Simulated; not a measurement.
## How settings change the result for amorphous Si0.5Ge0.5 (532 atoms)

Aim: see how far forces, energy and pressure of amorphous Si0.5Ge0.5 (532 atoms) move when the settings change, and what each change costs. A setting counts as converged where the r.m.s. difference of forces stays under 1 % of the r.m.s. force.

Calculated with an electronic-structure code; Kohn-Sham DFT, PBE, PAW (set soft_1), plane waves.

### Step 1. The starting structure

The cell holds 532 atoms: 266 Si and 266 Ge. Its edges and angles: a = 22.574 Å, b = 22.574 Å, c = 22.574 Å, α = 90.0°, β = 90.0°, γ = 90.0°. 532 atoms (266 Si, 266 Ge) placed at random at 3.87 g/cm³, melted at 3500 K for 10 ps at fixed volume with the Tersoff potential (Tersoff, Phys. Rev. B 39, 5566 (1989)). Quenched from 3500 K to 300 K at 100 K/ps and fixed volume, held 5 ps.

Before any run, some limits are plain. The quench rate of 100 K/ps far exceeds what a furnace or splat quench reaches, so expect more defects and frozen-in strain than in a real sample. The starting topology of bonds comes from the classical model, and needn't be the one that DFT or experiment would give. The Brillouin zone is sampled at Γ only, in a cell whose shortest periodic width is 23 Å.

### Step 2. Plane-wave single point

This run is the reference for what follows, at a cutoff of 420 eV.

input.yaml

```yaml
crystal:
  lattice:
    - [22.5744, 0.0, 0.0]
    - [0.0, 22.5744, 0.0]
    - [0.0, 0.0, 22.5744]
  atoms:
    - { symbol: Si, position: [0.07667, 0.77895, 0.35375] }
    - { symbol: Si, position: [0.95003, 0.493, 0.75697] }
    - { symbol: Si, position: [0.23083, 0.96831, 0.26008] }
    - { symbol: Si, position: [0.5293, 0.94328, 0.20114] }
    - { symbol: Si, position: [0.55879, 0.40561, 0.2841] }
    - { symbol: Si, position: [0.93091, 0.40945, 0.32468] }
    - { symbol: Si, position: [0.61259, 0.11254, 0.59771] }
    - { symbol: Si, position: [0.55133, 0.09995, 0.7656] }
    - { symbol: Si, position: [0.68159, 0.39565, 0.4357] }
    - { symbol: Si, position: [0.93613, 0.90325, 0.43317] }
    - { symbol: Si, position: [0.16711, 0.85869, 0.96129] }
    - { symbol: Si, position: [0.66041, 0.32887, 0.17543] }
    - { symbol: Si, position: [0.30045, 0.25858, 0.93659] }
    - { symbol: Si, position: [0.32176, 0.84456, 0.05153] }
    - { symbol: Si, position: [0.42206, 0.93474, 0.42872] }
    - { symbol: Si, position: [0.42949, 0.25373, 0.46937] }
    - { symbol: Si, position: [0.49574, 0.23009, 0.55775] }
    - { symbol: Si, position: [0.06518, 0.19755, 0.88493] }
    - { symbol: Si, position: [0.91647, 0.0548, 0.95537] }
    - { symbol: Si, position: [0.03547, 0.10132, 0.63373] }
    - { symbol: Si, position: [0.71677, 0.07687, 0.981] }
    - { symbol: Si, position: [0.45626, 0.76666, 0.08662] }
    - { symbol: Si, position: [0.86826, 0.02639, 0.65994] }
    - { symbol: Si, position: [0.58629, 0.15839, 0.68515] }
    - { symbol: Si, position: [0.39857, 0.16295, 0.42442] }
    - { symbol: Si, position: [0.40289, 0.01632, 0.19134] }
    - { symbol: Si, position: [0.02648, 0.352, 0.65694] }
    - { symbol: Si, position: [0.514, 0.54718, 0.01877] }
    - { symbol: Si, position: [0.45915, 0.03951, 0.75146] }
    - { symbol: Si, position: [0.10812, 0.87536, 0.51579] }
    - { symbol: Si, position: [0.56299, 0.13578, 0.42651] }
    - { symbol: Si, position: [0.40105, 0.24916, 0.90648] }
    [... 494 atom lines left out ...]
    - { symbol: Ge, position: [0.32, 0.3062, 0.7476] }
    - { symbol: Ge, position: [0.8065, 0.16026, 0.86194] }
    - { symbol: Ge, position: [0.62119, 0.48332, 0.61804] }
    - { symbol: Ge, position: [0.17954, 0.11307, 0.31824] }
    - { symbol: Ge, position: [0.34426, 0.57316, 0.2505] }
    - { symbol: Ge, position: [0.86271, 0.92297, 0.69786] }
kpoints:
  mp_grid: { grid: [1, 1, 1] }
hamiltonian:
  xc: pbe
  pseudopotentials: { kind: paw, paw: { folder: soft_1 } }
scf:
  occupations: { method: gaussian, width: 0.05 }
output:
  forces: true
  stress: true
  populations: intrinsic
  dos:
    method: { smearing: { sigma: 0.15 } }
    de: 0.1
    projected: { site_lists: { Ge: [Ge], Si: [Si] } }
  eigenvalues: true
  write_density: true
  write_potential: true
  volumetric_format: npy
```

The run is started by

```
dft run input.yaml --threads 32 --pin off --max-ram 92160MiB --backend cuda --events-out ev --progress --plain --runs-dir out --max-vram 78GiB
```

Numbers of over 12 decimals in the logs are rounded to 6 here.

Log:

```text
Engine: dft, aarch64-unknown-linux-gnu
Pseudopotentials: kind: paw
Pseudopotential: Si, paw, valence charge 4, recommended cutoff 420 eV (normal), soft_1/Si.paw
Pseudopotential: Ge, paw, valence charge 14, recommended cutoff 420 eV (normal), soft_1/Ge.paw
Functional definition: PBE
  parameter kappa = 0.804
  parameter beta = 0.066725
  exchange = pbe_x(kappa = kappa, mu = beta*pi^2/3)
  correlation = pbe_c(beta = beta)
device memory: the entry about to start is reckoned to put 68.1 GiB on a device that reports 128.7 GiB free (of which the cap on the GPU budget leaves the run 78.0 GiB)
GPU FFT provider: cuFFT
GPU libraries: cuBLAS 13.8.1, cuFFT 12.4.0, cuSOLVER 12.3.2
GPU matrix products: emulated (plane waves: as basis.precision tells), large ones in fixed point in workspaces of 1.00 GiB
Crystal: 532 atoms, lattice volume = 11503.994 Å³
Basis set: ecut = 420 eV, 225055 PW (Γ), exchange–correlation on 320×320×320 points (8 copies of the dense FFT grid, shifted against one another)
Bands: 2926, of which v1, the nominal top of the filled ones, is band 2394 counted from 1 (2393 counted from 0)
Symmetry: 1 space group operations
Space group: P1 (ITA 1), of the structure as read, at distance tolerance 2.3e-4 Å
k-points: 1
Non-local potential: Si, projectors of the file, l = 0: 2, l = 1: 2, l = 2: 1
Non-local potential: Ge, projectors of the file, l = 0: 2, l = 1: 2, l = 2: 3, l = 3: 1
PAW form: soft (Blöchl's): semilocal exchange-correlation on the pseudo side does not see the compensation charge
PAW one-centre angular grid: Si, 110 points (default); XC on 64 Gauss nodes
PAW one-centre angular grid: Ge, 590 points (default); XC on 64 Gauss nodes
Initial density: superposition of atomic densities (chi_scale 0.1, normalization cell, long waves kept (reshape's long-wave potential 0.30 eV rms))
Initial wavefunctions: pseudopotential atomic-orbital guess
GPU buffer pool allocated for 4096000 grid points (all kernels)
GPU transforms: local potential and band sums: pruned to the plane-wave sphere, on 150×150×150
GPU projectors: on the FFT box's points about the atoms, with room for 4982446 of them (16 bands a pass); a geometry past the room, sums that fail their trial, or a want of GPU memory keeps the tables, and a block in half precision can take them where they are the faster
Functional: x = pbe(κ = 0.804, μ = 0.219515), c = pbe(β = 0.066725)
SCF iter   1: F=—  HF=-1311461.669538 eV  |F-HF|=—  |Δ(HF+E_count)|=         —  Δρ=3.60e-2  dr2=5.37e2  ethr=3.10e-3  ⟨swp⟩=6.0  Hψ=12837  notcnv=0  defer=298
preconditioner: auto → Kerker (q_TF=auto, 2.357 Å⁻¹)  [metal: Δε(μ)=0.006 eV  Ē_g=7.658 eV  σ=0.050 eV  W_gap=0.07  n_scr=2516 (ndim 8)  ℏωp=16.0 eV  f_vac=0.010  D(μ)=163.56/eV (n_scr^D=798)]
SCF iter   2: F=—  HF=-1311432.957208 eV  |F-HF|=—  |Δ(HF+E_count)|=    2.87e1  Δρ=2.27e-2  dr2=2.43e2  ethr=3.10e-3  ⟨swp⟩=1.0  Hψ=3365  notcnv=0  defer=447
SCF iter   3: F=—  HF=-1311413.583325 eV  |F-HF|=—  |Δ(HF+E_count)|=    1.94e1  Δρ=4.91e-3  dr2=1.76e1  ethr=3.10e-3  ⟨swp⟩=2.0  Hψ=3011  notcnv=0  defer=447
SCF iter   4: F=—  HF=-1311411.159540 eV  |F-HF|=—  |Δ(HF+E_count)|=    2.42e0  Δρ=3.33e-3  dr2=7.12e0  ethr=3.68e-4  ⟨swp⟩=3.0  Hψ=5821  notcnv=0  defer=480
SCF iter   5: F=—  HF=-1311410.942483 eV  |F-HF|=—  |Δ(HF+E_count)|=   2.17e-1  Δρ=1.22e-3  dr2=1.96e0  ethr=1.49e-4  ⟨swp⟩=3.0  Hψ=4890  notcnv=0  defer=480
SCF iter   6: F=—  HF=-1311411.016227 eV  |F-HF|=—  |Δ(HF+E_count)|=   7.37e-2  Δρ=6.65e-4  dr2=2.74e-1  ethr=4.10e-5  ⟨swp⟩=2.0  Hψ=2667  notcnv=0  defer=480
SCF iter   7: F=—  HF=-1311411.066886 eV  |F-HF|=—  |Δ(HF+E_count)|=   5.07e-2  Δρ=3.16e-4  dr2=8.16e-2  ethr=5.72e-6  ⟨swp⟩=2.0  Hψ=4744  notcnv=0  defer=480
SCF iter   8: F=—  HF=-1311411.085405 eV  |F-HF|=—  |Δ(HF+E_count)|=   1.85e-2  Δρ=2.08e-4  dr2=2.27e-2  ethr=1.70e-6  ⟨swp⟩=2.0  Hψ=4846  notcnv=0  defer=480
SCF iter   9: F=—  HF=-1311411.085377 eV  |F-HF|=—  |Δ(HF+E_count)|=   2.84e-5  Δρ=1.05e-4  dr2=7.10e-3  ethr=4.74e-7  ⟨swp⟩=2.0  Hψ=4845  notcnv=0  defer=480
SCF iter  10: F=—  HF=-1311411.087053 eV  |F-HF|=—  |Δ(HF+E_count)|=   1.68e-3  Δρ=4.74e-5  dr2=1.59e-3  ethr=1.48e-7  ⟨swp⟩=2.0  Hψ=4845  notcnv=0  defer=480
SCF iter  11: F=—  HF=-1311411.087631 eV  |F-HF|=—  |Δ(HF+E_count)|=   5.78e-4  Δρ=2.58e-5  dr2=4.54e-4  ethr=3.31e-8  ⟨swp⟩=2.0  Hψ=4814  notcnv=0  defer=480
SCF iter  12: F=—  HF=-1311411.090482 eV  |F-HF|=—  |Δ(HF+E_count)|=   2.85e-3  Δρ=1.97e-5  dr2=1.75e-4  ethr=9.49e-9  ⟨swp⟩=2.0  Hψ=5372  notcnv=0  defer=480
SCF iter  13: F=—  HF=-1311411.090459 eV  |F-HF|=—  |Δ(HF+E_count)|=   2.22e-5  Δρ=8.95e-6  dr2=5.55e-5  ethr=3.66e-9  ⟨swp⟩=2.0  Hψ=4846  notcnv=0  defer=480
SCF iter  14: F=—  HF=-1311411.090394 eV  |F-HF|=—  |Δ(HF+E_count)|=   6.51e-5  Δρ=4.76e-6  dr2=1.65e-5  ethr=1.16e-9  ⟨swp⟩=2.0  Hψ=4843  notcnv=0  defer=480
SCF iter  15: F=—  HF=-1311411.090397 eV  |F-HF|=—  |Δ(HF+E_count)|=   2.93e-6  Δρ=3.28e-6  dr2=6.61e-6  ethr=3.44e-10  ⟨swp⟩=2.0  Hψ=4846  notcnv=0  defer=480
SCF iter  16: F=—  HF=-1311411.090397 eV  |F-HF|=—  |Δ(HF+E_count)|=   1.96e-7  Δρ=1.73e-6  dr2=2.17e-6  ethr=1.38e-10  ⟨swp⟩=2.0  Hψ=4841  notcnv=0  defer=480
SCF iter  17: F=—  HF=-1311411.090398 eV  |F-HF|=—  |Δ(HF+E_count)|=   5.46e-7  Δρ=7.57e-7  dr2=5.09e-7  ethr=4.54e-11  ⟨swp⟩=2.0  Hψ=4074  notcnv=0  defer=480
SCF iter  18: F=—  HF=-1311411.090398 eV  |F-HF|=—  |Δ(HF+E_count)|=   1.35e-8  Δρ=4.30e-7  dr2=1.63e-7  ethr=1.06e-11  ⟨swp⟩=2.0  Hψ=4835  notcnv=0  defer=480
SCF iter  19: F=-1311411.090398 eV  HF=-1311411.090398 eV  |F-HF|=4.33e-8  |Δ(HF+E_count)|=   2.10e-8  Δρ=2.95e-7  dr2=5.38e-8  ethr=2.09e-12  ⟨swp⟩=18.0  Hψ=26816  notcnv=0
SCF 1 converged in 19 iterations: F = -1311411.090398 eV  dr2 = 5.38e-8
  greatest PAW one-centre occupation: 0.998 electrons in one spin orbital (limit 2), on the Ge atom at site 429 (counted from 0), in its partial waves of l = 2
SCF converged after 19 iterations
Free energy (F): -1311411.090398 eV
Harris-Foulkes:  -1311411.090398 eV  (|F-HF|=4.33e-8)
Internal energy: -1311410.821591 eV  (E = F + TS)
E sigma→0 (E₀):  -1311410.955995 eV
Entropy (-TS):   -0.268807 eV (-0.505 meV/atom)
Fermi energy:    7.290342 eV
--- Per-component energies (eV) ---
  E_band       = -41448.686404
  E_kinetic    = 35208.144293
  E_local      = -744166.445414  (includes V_loc(G=0)·N_el)
  E_nonlocal   = 63623.978443
  E_hartree    = 355524.437667
  E_xc         = -34005.017016
  E_vxc        = -29902.468696  (∫ρ·V_xc dr)
  E_paw        = -671195.611005  (= ΣΔE_a)
  E_vpaw       = -77260.774091  (= ΣTr[D̂ρ^β])
  E_aug_tail   = 0.014677  (compensation charges beyond the density's cutoff)
  E_ewald      = -316400.323235
  E_smearing   = -0.268807  (= −TS)
  E_closure    = -0.000000  (closes the sum)
  Σ components = -1311411.090398   (vs F -1311411.090398, Δ=0.00e0)
--- Forces (eV/Å), atoms counted from 1 ---
[... 532 lines of forces left out ...]
  max |Σ_I F_I| component: 3.89e-5 eV/Å
--- Stress (GPa, compression-positive) ---
        2.107512      -0.017364       0.007708
       -0.017364       1.338276       0.211073
        0.007708       0.211073       0.316296
  P = ⅓ Tr σ = 1.2540 GPa (12.540 kbar)
--- Band table (eV) ---
[... left out ...]
--- intrinsic populations: 532 sites ---
  site symbol       q [e]
[... 532 lines, one an atom, left out ...]
  spilling = 0.000000 (of n_electrons = 4788.000000)
```

Elapsed: 28 s, on 1 × NVIDIA GB200 with 32 threads of Arm Neoverse V2, shared host; peak memory 7.6 GiB.

Reading the cycles: dr2 is the Hartree energy of the density residual (eV), the measure of convergence; HF is the Harris–Foulkes estimate of the energy, which meets the free energy F at convergence.

That memory is the host's; the program planned up to 68.1 GiB on the GPU. Forces of this run were stored rounded, and per-atom blocks of the log weren't kept.

The run gave:

| Quantity | Value |
| --- | --- |
| free energy | -1311411.0904 eV |
| free energy per atom | -2465.0584 eV/atom |
| SCF cycles | 19 |
| pressure | 1.254 GPa |
| r.m.s. force component | 0.4359 eV/Å |
| longest force | 1.908 eV/Å |
| Fermi energy | 7.29 eV |
| levels partly filled by over 2 per cent | 14 |

The r.m.s. force component of 0.44 eV/Å and the pressure of 1.3 GPa set the scale for the differences below.

### Step 3. Support functions low

With localised support functions most steps grow linearly with size, though the diagonalisation grows faster unless the density matrix is cut; this run measures error and cost at this size.

This step: Kohn-Sham DFT, PBE, PAW (set soft_1), localised support functions (low).

input.yaml, the sections that differ from step 2:

```yaml
scf:
  occupations: { method: gaussian, width: 0.05 }
  eigensolver: { kind: { support_functions: { accuracy: low } } }
  mixing: { beta: 0.2 }
  max_iter: 150
output:
  forces: true
  stress: true
  populations: true
  dos:
    method: { smearing: { sigma: 0.1 } }
    de: 0.1
    projected: { site_lists: { Ge: [Ge], Si: [Si] } }
  eigenvalues: true
# crystal, kpoints, hamiltonian: as in step 2
```

Log:

```text
Warning: scf.eigensolver.kind.support_functions: disabling space-group detection — the functions' gradient is summed over unrotated k-points, so no spatial operation reduces the k-mesh or symmetrises the density; time reversal is kept, so that k and −k are solved as one point where they differ and the mesh holds both, and exact exchange and, on two spinor components, a DFT+U term hold to it where the run has them: [...]
settings of this run that can trade accuracy for cost: scf.eigensolver.kind.support_functions; scf.eigensolver.kind.support_functions.accuracy: low [...]
[...]
GPU FFT provider: cuFFT
GPU libraries: cuBLAS 13.8.1, cuFFT 12.4.0, cuSOLVER 12.3.2
[...]
Crystal: 532 atoms, lattice volume = 11503.994 Å³
Basis set: ecut = 420 eV, 225055 PW (Γ), exchange–correlation on 320×320×320 points (8 copies of the dense FFT grid, shifted against one another)
Bands: 2873, of which v1, the nominal top of the filled ones, is band 2394 counted from 1 (2393 counted from 0)
Symmetry: 1 space group operations
k-points: 1
[...]
GPU buffer pool allocated for 4096000 grid points (all kernels)
[...]
SCF iter   1: F=—  HF=-1311268.283100 eV  |F-HF|=—  |Δ(HF+E_count)|=         —  Δρ=3.23e-2  dr2=4.15e2  ethr=1.00e-1
[...]
SCF iter  16: F=—  HF=-1311411.281011 eV  |F-HF|=—  |Δ(HF+E_count)|=   8.82e-3  Δρ=2.16e-5  dr2=8.53e-5  ethr=4.73e-9  κ⁻¹=6.9e-5(r=7)
SCF iter  17: F=-1311411.288883 eV  HF=-1311411.288833 eV  |F-HF|=5.04e-5  |Δ(HF+E_count)|=   7.82e-3  Δρ=1.64e-5  dr2=5.51e-5  ethr=1.78e-9
SCF 1 converged in 17 iterations: F = -1311411.535074 eV  dr2 = 5.51e-5
[...]
output.dos: on the support functions the solved levels are converged up to 2.354 eV from the Fermi level, so that the curves end at 1.724 eV, below the run's highest bands: a larger scf.n_extra_bands or scf.max_iter (beside forces or a stress its default or more) can extend them
SCF converged after 17 iterations
Stability not checked: this state was not tested for a lower state beside it, because the mixer in use, unlike msr1, does not test its closes by its own steps (another_mixer; see scf.mixing.algorithm and scf.lower_state_search)
Free energy (F): -1311411.535074 eV
[...]
Internal energy: -1311411.266789 eV  (E = F + TS)
E sigma→0 (E₀):  -1311411.400931 eV
Entropy (-TS):   -0.268284 eV (-0.504 meV/atom)
Fermi energy:    7.290480 eV
[...]
Σ components = -1311411.535074   (vs F -1311411.535074, Δ=0.00e0)
--- Forces (eV/Å), atoms counted from 1 ---
[... 532 lines of forces left out ...]
  max |Σ_I F_I| component: 1.12e-2 eV/Å
--- Stress (GPa, compression-positive) ---
        2.113831      -0.017406       0.007994
       -0.017409       1.345718       0.211073
        0.007993       0.211072       0.323787
  P = ⅓ Tr σ = 1.2611 GPa (12.611 kbar)
--- Band table (eV) ---
[... left out ...]
--- Löwdin populations: 532 sites ---
  site symbol       q [e]
[... 532 lines, one an atom, left out ...]
  spilling = 0.004700 (of n_electrons = 4788.000000)
```

Elapsed: 20 s, on 1 × NVIDIA GB200 with 32 threads; peak memory 4 GiB; 53 s of CPU time.

That memory is the host's; the program planned up to 12.6 GiB on the GPU.

The program notes that the band table was not solved further than the SCF left it and it switched symmetry off.

Keys that differ from the reference: support_functions.accuracy = "low", scf.max_iter = 150 and scf.mixing.beta = 0.2.

Forces differ from the reference by 0.41 meV/Å r.m.s., 0.094 % of their size, well within a tolerance of 1 %; the energy by -0.84 meV/atom.

### Step 4. Cutoff 600 eV

The basis is enlarged, to see how much basis error the reference still holds. It goes from 420 to 600 eV.

This step: Kohn-Sham DFT, PBE, PAW (set soft_1), plane waves.

input.yaml, the sections that differ from step 3:

```yaml
scf:
  occupations: { method: gaussian, width: 0.05 }
output:
  forces: true
  stress: true
  populations: intrinsic
  dos:
    method: { smearing: { sigma: 0.1 } }
    de: 0.1
    projected: { site_lists: { Ge: [Ge], Si: [Si] } }
  eigenvalues: true
basis:
  ecutwfc: "600 eV"
# crystal, kpoints, hamiltonian: as in step 3
```

Log:

```text
projector tables: rebuilt, as memory chose (as under --projector-tables rebuilt)
[...]
GPU FFT provider: cuFFT
GPU libraries: cuBLAS 13.8.1, cuFFT 12.4.0, cuSOLVER 12.3.2
[...]
Crystal: 532 atoms, lattice volume = 11503.994 Å³
Basis set: ecut = 600 eV, 383579 PW (Γ), exchange–correlation on 384×384×384 points (8 copies of the dense FFT grid, shifted against one another)
Bands: 2926, of which v1, the nominal top of the filled ones, is band 2394 counted from 1 (2393 counted from 0)
Symmetry: 1 space group operations
[...]
k-points: 1
[...]
GPU buffer pool allocated for 7077888 grid points (all kernels)
[...]
GPU projectors: by the tables: the GPU's memory has no room for the FFT box's points about the atoms
[...]
SCF iter   1: F=—  HF=-1311462.027407 eV  |F-HF|=—  |Δ(HF+E_count)|=         —  Δρ=3.60e-2  dr2=5.37e2  ethr=3.10e-3  ⟨swp⟩=6.0  Hψ=11538  notcnv=0  defer=308
[...]
SCF iter  12: F=—  HF=-1311411.348413 eV  |F-HF|=—  |Δ(HF+E_count)|=   4.87e-8  Δρ=1.10e-6  dr2=4.96e-7  ethr=6.04e-11  ⟨swp⟩=2.0  Hψ=4767  notcnv=0  defer=483
SCF iter  13: F=-1311411.348413 eV  HF=-1311411.348413 eV  |F-HF|=6.96e-8  |Δ(HF+E_count)|=  6.98e-10  Δρ=4.98e-7  dr2=9.39e-8  ethr=2.09e-12  ⟨swp⟩=13.0  Hψ=14489  notcnv=0
SCF 1 converged in 13 iterations: F = -1311411.348413 eV  dr2 = 9.39e-8
[...]
SCF converged after 13 iterations
Free energy (F): -1311411.348413 eV
[...]
Internal energy: -1311411.079599 eV  (E = F + TS)
E sigma→0 (E₀):  -1311411.214006 eV
Entropy (-TS):   -0.268814 eV (-0.505 meV/atom)
Fermi energy:    7.290082 eV
[...]
Σ components = -1311411.348413   (vs F -1311411.348413, Δ=0.00e0)
--- Forces (eV/Å), atoms counted from 1 ---
[... 532 lines of forces left out ...]
  max |Σ_I F_I| component: 3.11e-5 eV/Å
--- Stress (GPa, compression-positive) ---
        2.103291      -0.017347       0.007735
       -0.017347       1.334054       0.211066
        0.007735       0.211066       0.312117
  P = ⅓ Tr σ = 1.2498 GPa (12.498 kbar)
--- Band table (eV) ---
[... left out ...]
--- intrinsic populations: 532 sites ---
  site symbol       q [e]
[... 532 lines, one an atom, left out ...]
  spilling = -0.000000 (of n_electrons = 4788.000000)
```

Run time: 46 s. Hardware: 1 × NVIDIA GB200 with 32 threads; peak memory 12 GiB.

That memory is the host's; the program planned up to 76.8 GiB on the GPU.

Forces differ from the reference by 0.10 meV/Å r.m.s., 0.024 % of their size, well within a tolerance of 1 %; the energy by -0.48 meV/atom. It took 46 s and 13 cycles; the reference's time can't be set against it, since the two runs asked for unlike analyses.

(Part 1 of 4 ends here.)

[Logs are printed without paths, hosts, clocks, repeated set-up lines and the standing remarks that a program may print on its own settings, such as how far it seeks lower states.]

[Hosts, paths, dates, database ids (printed as entryN), source tags and the programs' standing remarks are cut or masked in the printed files.]
